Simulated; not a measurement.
Two G0W0 runs on TiNCl (layers cut from the bulk crystal).

The cell holds 6 atoms: 2 Cl, 2 Ti and 2 N. Its edges and angles: a = 3.213 Å, b = 3.902 Å, c = 33.500 Å, α = 90.0°, β = 90.0°, γ = 90.0°. It derives from TiNCl. Vacuum lies along c.

```xyz
6
Lattice="3.2133 0.0000 0.0000 0.0000 3.9022 0.0000 0.0000 0.0000 33.5000" Properties=species:S:1:pos:R:3
Cl    0.0000    0.0000   14.1652
Ti    1.6066    0.0000   15.9848
N     1.6066    1.9511   16.3611
N     0.0000    0.0000   17.1389
Ti    0.0000    1.9511   17.5152
Cl    1.6066    1.9511   19.3348
```

The structure was relaxed with PBEsol-D3(BJ). The runs that relaxed it are not among those shown.

The first (start PBEsol, 6×4×1 mesh, 499 empty bands, screening to 65 eV, PAW set soft_1 files; 4 threads of Arm Neoverse N1, shared host) gave, on its mesh: starting gap 0.54 eV, G0W0 gap 1.84 eV, mean of 1 + 4πα/V (set by the cell height) 4.41, 9.7 min.

The second gave: starting gap 0.54 eV, G0W0 gap 1.97 eV, mean of 1 + 4πα/V (set by the cell height) 4.42, 2.6 min.

Q: What was changed in the input? Choose among start, files, mesh, bands and cutoff, frequency model or another key.

Changed: empty bands from 499 to 232 and screening cutoff (eV) from 65.0 to 39.0. The starting gap stayed, which rules out the functional and points to the GW step. Other changes could give like numbers; this is the one that was made.

Limits: not at the basis limit; coarse mesh for a sheet.

[Paths, hosts, dates, memory and timing lines, banners, echoed tables and standing remarks are left out of the program output.]

[Logs are printed without paths, hosts, clocks, repeated set-up lines and the standing remarks that a program may print on its own settings, such as how far it seeks lower states.]

[Runs of the session that timed out or met a known fault of the program may be left out.]

[Cells called generated may have been cut or substituted from an entry of the Crystallography Open Database or the Materials Project.]

[Hosts, paths, dates, database ids (printed as entryN), source tags and the programs' standing remarks are cut or masked in the printed files.]
